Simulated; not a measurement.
## Charge state −1 of V_H in AlH3 (Fd-3m)

How does the lattice of AlH3 (Fd-3m) respond to V_H at charge −1, and which states lie at the filling edge? The model is a cell of 128 host atoms with 1 H taken out.

Method: plane-wave PAW DFT, PBEsol and r2SCAN; relaxation and single points of a defect supercell at fixed charge in a uniform background.

### Step 1. The starting structure

The cell holds 127 atoms: 32 Al and 95 H. Cell: a = 12.758 Å, b = 12.758 Å, c = 12.758 Å, α = 60.0°, β = 60.0°, γ = 60.0°. It derives from AlH3 (space group Fd-3m). Nearest the centre at fractional (0.348, 0.348, 0.652): Al19 at 1.72 Å, Al20 at 1.72 Å, H13 at 2.36 Å, H15 at 2.36 Å, H31 at 2.36 Å, H29 at 2.36 Å, H22 at 2.51 Å, H24 at 2.51 Å. The cell carries charge −1.

The host's dielectric constants go in as inputs: 3.61 for the electrons alone, 7.73 with the ions, computed on the host (DFPT, PBEsol).

The cell's shortest repeat is 12.8 Å.

### Step 2. Relaxing the atoms, PBEsol

Random displacements of about 0.03 Å break the site symmetry at the start, so that the relaxation can reach a distorted minimum if there is one. Forces are taken at the zone centre alone. The cell holds 1 electron more than the neutral one, with a uniform background that keeps it neutral on the whole.

qm1.relax/input.yaml reads:

```yaml
crystal:
  lattice:
    - [0.0, 4.51051379, 4.51051379]
    - [4.51051379, 0.0, 4.51051379]
    - [4.51051379, 4.51051379, 0.0]
  atoms:
    - { symbol: Al, position: [0.125, 0.625, 0.625] }
    - { symbol: Al, position: [0.625, 0.125, 0.625] }
    - { symbol: Al, position: [0.625, 0.625, 0.125] }
    - { symbol: Al, position: [0.625, 0.625, 0.625] }
    - { symbol: H, position: [0.30329928, 0.30329928, 0.69670072] }
    - { symbol: H, position: [0.69670072, 0.69670072, 0.30329928] }
    - { symbol: H, position: [0.30329928, 0.69670072, 0.30329928] }
    - { symbol: H, position: [0.69670072, 0.30329928, 0.69670072] }
    - { symbol: H, position: [0.69670072, 0.30329928, 0.30329928] }
    - { symbol: H, position: [0.30329928, 0.69670072, 0.69670072] }
    - { symbol: H, position: [0.94670072, 0.94670072, 0.55329928] }
    - { symbol: H, position: [0.55329928, 0.55329928, 0.94670072] }
    - { symbol: H, position: [0.94670072, 0.55329928, 0.94670072] }
    - { symbol: H, position: [0.55329928, 0.94670072, 0.55329928] }
    - { symbol: H, position: [0.55329928, 0.94670072, 0.94670072] }
    - { symbol: H, position: [0.94670072, 0.55329928, 0.55329928] }
  supercell: [2, 2, 2]
  defects: [{ vacancy: 21 }]
total_charge: -1
basis:
  ecutwfc: 420
  xc_grid: 2
hamiltonian:
  xc: pbesol
kpoints:
  mp_grid: { grid: [1, 1, 1] }
scf:
  occupations: { method: fixed }
  max_iter: 60
output:
  forces: true
  charged_corrections: { epsilon: 3.61, static_epsilon: 7.73 }
relax:
  f_tol: 0.02
  max_steps: 80
  random_displacement: { amplitude: 0.03, seed: 9342 }
checkpoint:
  write: "../qm1.relax.run"
  compress: false
  write_wavefunctions: true
  write_every: 100000
```

Started as:

```sh
dft run input.yaml --threads 4 --pin off --max-ram 6594MiB --backend cpu --events-out ev --progress --plain --runs-dir out
```

Numbers of over 12 decimals in the logs are rounded to 6 here.

The program printed:

```text
[... repeated set-up lines and file paths are left out, and long positions are rounded to six places ...]
Engine: dft, aarch64-unknown-linux-gnu
Pseudopotentials: kind: paw
Pseudopotential: Al, paw, valence charge 3, recommended cutoff 420 eV (normal), Al.paw
Pseudopotential: H, paw, valence charge 1, recommended cutoff 420 eV (normal), H.paw
Functional definition: PBEsol
  exchange = pbesol_x
  correlation = pbesol_c
Crystal: 127 atoms, lattice volume = 1468.243 Å³
Basis set: ecut = 420 eV, 28763 PW (Γ), exchange–correlation on 180×180×180 points (8 copies of the dense FFT grid, shifted against one another)
Bands: 223, of which v1, the nominal top of the filled ones, is band 96 counted from 1 (95 counted from 0)
Symmetry: 1 space group operations
k-points: 1
Non-local potential: Al, projectors of the file, l = 0: 2, l = 1: 2, l = 2: 1
Non-local potential: H, projectors of the file, l = 0: 2, l = 1: 1
PAW form: soft (Blöchl's): semilocal exchange-correlation on the pseudo side does not see the compensation charge
PAW frozen core: Al, regenerated for the run's functional, and the local potential with it (the file was generated under x = pbe(κ = 0.804, μ = 0.219515), c = pbe(β = 0.066725))
PAW one-centre angular grid: Al, 110 points (default); XC on 64 Gauss nodes
PAW one-centre angular grid: H, 110 points (default); XC on 64 Gauss nodes
Initial density: superposition of atomic densities (neutral atoms scaled as one to the charged cell's electrons: chi_scale 0, normalization atom), corrected by the library's trained network
Initial wavefunctions: pseudopotential atomic-orbital guess
Functional: x = pbesol(κ = 0.804, μ = 0.123457), c = pbesol(β = 0.046)
SCF iter   1: F=—  HF=-18267.794460 eV  |F-HF|=—  |Δ(HF+E_count)|=         —  Δρ=1.00e-2  dr2=3.66e0  ethr=1.77e-3  ⟨swp⟩=4.0  Hψ=729  notcnv=0  defer=120
preconditioner: auto → Resta (q_TF=auto, 1.944 Å⁻¹)  ε∞=2.5  [insulator: Δε(μ)=1.468 eV  Ē_g=10.834 eV  n_scr=168 (ndim 8)  ℏωp=13.4 eV  f_vac=0.152  ε∞_Penn≈2.5  vacuum switching on, ρ_ref=8.5e-3 e/Å³]
SCF iter   2: F=—  HF=-18266.800391 eV  |F-HF|=—  |Δ(HF+E_count)|=   9.94e-1  Δρ=4.51e-3  dr2=3.08e-1  ethr=1.77e-3  ⟨swp⟩=2.0  Hψ=232  notcnv=0  defer=123
SCF iter   3: F=—  HF=-18266.725865 eV  |F-HF|=—  |Δ(HF+E_count)|=   7.45e-2  Δρ=1.24e-3  dr2=2.65e-2  ethr=1.61e-4  ⟨swp⟩=3.0  Hψ=299  notcnv=0  defer=125
SCF iter   4: F=—  HF=-18266.723939 eV  |F-HF|=—  |Δ(HF+E_count)|=   1.93e-3  Δρ=2.97e-4  dr2=5.97e-3  ethr=1.38e-5  ⟨swp⟩=2.0  Hψ=191  notcnv=0  defer=125
SCF iter   5: F=—  HF=-18266.724694 eV  |F-HF|=—  |Δ(HF+E_count)|=   7.55e-4  Δρ=1.97e-4  dr2=3.37e-3  ethr=3.11e-6  ⟨swp⟩=2.0  Hψ=153  notcnv=0  defer=125
SCF iter   6: F=—  HF=-18266.724386 eV  |F-HF|=—  |Δ(HF+E_count)|=   3.08e-4  Δρ=6.53e-5  dr2=3.20e-4  ethr=1.75e-6  ⟨swp⟩=2.0  Hψ=108  notcnv=0  defer=124
SCF iter   7: F=—  HF=-18266.724378 eV  |F-HF|=—  |Δ(HF+E_count)|=   7.30e-6  Δρ=1.49e-5  dr2=1.36e-5  ethr=1.67e-7  ⟨swp⟩=2.0  Hψ=224  notcnv=0  defer=124
SCF iter   8: F=-18266.724380 eV  HF=-18266.724380 eV  |F-HF|=1.00e-7  |Δ(HF+E_count)|=   1.80e-6  Δρ=2.30e-6  dr2=1.35e-7  ethr=5.21e-9  ⟨swp⟩=4.0  Hψ=438  notcnv=0
SCF 1 converged in 8 iterations: F = -18266.724380 eV  dr2 = 1.35e-7
  greatest PAW one-centre occupation: 0.427 electrons in one spin orbital (limit 2), on the Al atom at site 19 (counted from 0), in its partial waves of l = 0
relax step   1: F+E_penalty+E_count = -18266.72438022 eV  Δ(F+E_penalty+E_count) = +0.000e0 eV  max|allowed force component| = 1.306e0 eV/Å  Δτ_max = 0.0000 Å  (8 SCF iters, dr2 threshold 1.00e-5 eV, accepted)
[... the SCF cycles and remarks between the steps are left out from here to the last step ...]
relax step   2: F+E_penalty+E_count = -18267.77288497 eV  Δ(F+E_penalty+E_count) = -1.049e0 eV  max|allowed force component| = 8.184e-1 eV/Å  Δτ_max = 0.1947 Å  (5 SCF iters, dr2 threshold 1.00e-4 eV, accepted)
relax step   3: F+E_penalty+E_count = -18267.94067116 eV  Δ(F+E_penalty+E_count) = -1.678e-1 eV  max|allowed force component| = 9.809e-1 eV/Å  Δτ_max = 0.1994 Å  (5 SCF iters, dr2 threshold 4.19e-5 eV, accepted)
relax step   4: F+E_penalty+E_count = -18268.06728873 eV  Δ(F+E_penalty+E_count) = -1.266e-1 eV  max|allowed force component| = 1.184e-1 eV/Å  Δτ_max = 0.0765 Å  (4 SCF iters, dr2 threshold 1.00e-4 eV, accepted)
relax step   5: F+E_penalty+E_count = -18268.06872007 eV  Δ(F+E_penalty+E_count) = -1.431e-3 eV  max|allowed force component| = 5.963e-2 eV/Å  Δτ_max = 0.0364 Å  (5 SCF iters, dr2 threshold 8.76e-7 eV, accepted)
relax step   6: F+E_penalty+E_count = -18268.07286403 eV  Δ(F+E_penalty+E_count) = -4.144e-3 eV  max|allowed force component| = 3.649e-2 eV/Å  Δτ_max = 0.0267 Å  (6 SCF iters, accepted)
SCF iter   1: F=—  HF=-18268.073448 eV  |F-HF|=—  |Δ(HF+E_count)|=         —  Δρ=2.63e-4  dr2=1.32e-3  ethr=6.07e-6  ⟨swp⟩=4.0  Hψ=380  notcnv=0  defer=125
SCF iter   2: F=—  HF=-18268.073136 eV  |F-HF|=—  |Δ(HF+E_count)|=   3.12e-4  Δρ=1.22e-4  dr2=1.97e-4  ethr=6.87e-7  ⟨swp⟩=1.0  Hψ=231  notcnv=0  defer=116
SCF iter   3: F=—  HF=-18268.073078 eV  |F-HF|=—  |Δ(HF+E_count)|=   5.86e-5  Δρ=2.06e-5  dr2=5.41e-6  ethr=1.03e-7  ⟨swp⟩=2.0  Hψ=146  notcnv=0  defer=116
SCF iter   4: F=—  HF=-18268.073735 eV  |F-HF|=—  |Δ(HF+E_count)|=   6.57e-4  Δρ=2.85e-6  dr2=2.59e-7  ethr=2.82e-9  ⟨swp⟩=2.0  Hψ=199  notcnv=0  defer=116
SCF iter   5: F=-18268.073735 eV  HF=-18268.073735 eV  |F-HF|=2.28e-8  |Δ(HF+E_count)|=   7.72e-8  Δρ=9.93e-7  dr2=2.82e-8  ethr=5.21e-11  ⟨swp⟩=4.0  Hψ=515  notcnv=0
SCF 7 converged in 5 iterations: F = -18268.073735 eV  dr2 = 2.82e-8
relax step   7: F+E_penalty+E_count = -18268.07373492 eV  Δ(F+E_penalty+E_count) = -8.709e-4 eV  max|allowed force component| = 4.919e-3 eV/Å  Δτ_max = 0.0052 Å  (5 SCF iters, accepted)
NSCF: frozen V_eff on 1 k-points
the band table was solved once a step of the walk had ended and its energy, with any forces and stress, was formed, with the checks that follow a solve (1556 applications of the Hamiltonian). They found nothing against the state; [...]
SCF converged after 5 iterations
Free energy (F): -18268.073735 eV
Harris-Foulkes:  -18268.073735 eV  (|F-HF|=2.28e-8)
Internal energy: -18268.073735 eV  (E = F + TS)
E sigma→0 (E₀):  -18268.073735 eV
Fermi energy:    1.099919 eV
--- Per-component energies (eV) ---
  E_band       = -759.078219
  E_kinetic    = 2087.186933
  E_local      = -3185.047955  (includes V_loc(G=0)·N_el)
  E_nonlocal   = 452.682653
  E_hartree    = 1050.983120
  E_xc         = -2110.418610
  E_vxc        = -2040.017320  (∫ρ·V_xc dr)
  E_paw        = -14598.631368  (= ΣΔE_a)
  E_vpaw       = -175.730838  (= ΣTr[D̂ρ^β])
  E_aug_tail   = -0.118048  (compensation charges beyond the density's cutoff)
  E_ewald      = -1965.322908
  E_core_change = 0.612449  (= ΣΔE_core)
  E_smearing   = -0.000000  (= −TS)
  E_closure    = 0.000000  (closes the sum)
  E_deformation_potential = -7.432745  (in the stress; not in F)
  Σ components = -18268.073735   (vs F -18268.073735, Δ=0.00e0)
--- Forces (eV/Å), atoms counted from 1 ---
  atom   1  Al     0.00000861     0.00076062     0.00181916
  atom   2  Al     0.00088340     0.00019901     0.00242941
  [... 10 atoms left out ...]
  atom  13  H     -0.00351068     0.00150203     0.00360338
  [... 1 atom left out ...]
  atom  15  H      0.00032525    -0.00297497     0.00273748
  [... 3 atoms left out ...]
  atom  19  Al     0.00165431     0.00085695     0.00114501
  atom  20  Al    -0.00046776    -0.00241495    -0.00042453
  [... 1 atom left out ...]
  atom  22  H     -0.00036054    -0.00075009     0.00009836
  atom  23  H     -0.00098532     0.00064799    -0.00137927
  atom  24  H     -0.00124363     0.00134941    -0.00229065
  atom  25  H      0.00125067    -0.00107379    -0.00121005
  [... 3 atoms left out ...]
  atom  29  H      0.00004226     0.00037835    -0.00032350
  [... 1 atom left out ...]
  atom  31  H      0.00040814    -0.00127119    -0.00149107
  [... 96 atoms left out ...]
  max |Σ_I F_I| component: 2.55e-5 eV/Å
--- Charged-cell corrections in eV (Makov–Payne, q = -1.000 e, ε = 7.730) ---
  F (periodic)     = -18268.073735  (uncorrected; the corrections below are reported, never added to it)
  E_corr1          = +0.236691  (monopole, q²α_M/2εL)
  F Makov-Payne    = -18267.837043  (F + E_corr1; no measured alignment; for a localised charge, not one spread in a band: unchecked)
  no potential alignment in this run, which stands beside a crystal: run the host's input off dft write-host-input, and read the two finished runs by dft place-levels (neither reads a slab, a wire or a sheet, whose cell leaves a vacuum)
--- Band table (eV) ---
  k-point 0: bands = ["-9.1488", "-8.5683", "-8.5524", "-8.5418", [... 215 left out ...] "10.4798", "10.6151", "10.6266", "10.6430"]
--- Relaxed structure (7 steps of the walk, 7 accepted, 0 SCFs on fresh bases) ---
  F+E_penalty+E_count = -18268.07373492 eV   max|allowed force component| = 4.919e-3 eV/Å
  atoms:
    - { symbol: Al, position: [0.064349, 0.313335, 0.311111] }
    - { symbol: Al, position: [0.313242, 0.064438, 0.311129] }
    [... 10 atoms left out ...]
    - { symbol: H, position: [0.476525, 0.278360, 0.476295] }
    [... 1 atom left out ...]
    - { symbol: H, position: [0.278223, 0.476647, 0.476333] }
    [... 3 atoms left out ...]
    - { symbol: Al, position: [0.315775, 0.315855, 0.581035] }
    - { symbol: Al, position: [0.315812, 0.315848, 0.787340] }
    [... 1 atom left out ...]
    - { symbol: H, position: [0.144798, 0.346185, 0.651342] }
    - { symbol: H, position: [0.346097, 0.144886, 0.857691] }
    - { symbol: H, position: [0.346117, 0.144906, 0.651354] }
    - { symbol: H, position: [0.144831, 0.346140, 0.857671] }
    [... 3 atoms left out ...]
    - { symbol: H, position: [0.278235, 0.476692, 0.768767] }
    [... 1 atom left out ...]
    - { symbol: H, position: [0.476647, 0.278287, 0.768764] }
    [... 96 atoms left out ...]
```

It took 35 s on 4 threads of Arm Neoverse V2, shared host; peak memory 1.4 GiB; 2.2 min of CPU time.

Step by step:

```csv
step,energy less that of the first step (eV),largest force component (eV/Å)
1,0.0000,1.3059
2,-1.0485,0.8184
3,-1.2163,0.9809
4,-1.3429,0.1184
5,-1.3443,0.0596
6,-1.3485,0.0365
7,-1.3494,0.0049
```

The atoms that moved most (Å, from the sites as typed, ahead of the random displacement):

```csv
atom,dx,dy,dz,length
Al19,0.197,0.197,0.061,0.286
Al20,-0.197,-0.196,0.061,0.285
H12,0.082,0.082,0.148,0.188
H27,-0.081,-0.082,0.147,0.187
H23,0.023,0.065,-0.080,0.105
H25,0.064,0.023,-0.080,0.105
H22,-0.023,-0.064,-0.080,0.105
H24,-0.064,-0.022,-0.080,0.104
```

The largest force component ends at 0.0049 eV/Å, within the tolerance of 0.02 eV/Å. The energy fell by 1.35 eV, counted from the randomly displaced start.

Neighbours of the ideal centre at the end:

```csv
atom,distance (Å)
Al19,1.441
Al20,1.441
H13,2.314
H31,2.315
H15,2.315
H29,2.315
H24,2.612
H23,2.612
H25,2.613
H22,2.613
```

[end of part 1 of 2]

[Logs are printed without paths, hosts, clocks, repeated set-up lines and the standing remarks that a program may print on its own settings, such as how far it seeks lower states.]

[Hosts, paths, dates, database ids (printed as entryN), source tags and the programs' standing remarks are cut or masked in the printed files.]

[A defect's name tells the site on which it was built; relaxed atoms can leave that site.]

[For some hosts the program warned that the k-mesh of the response run may be too coarse for force constants and the static dielectric constant; such warnings are not shown here.]
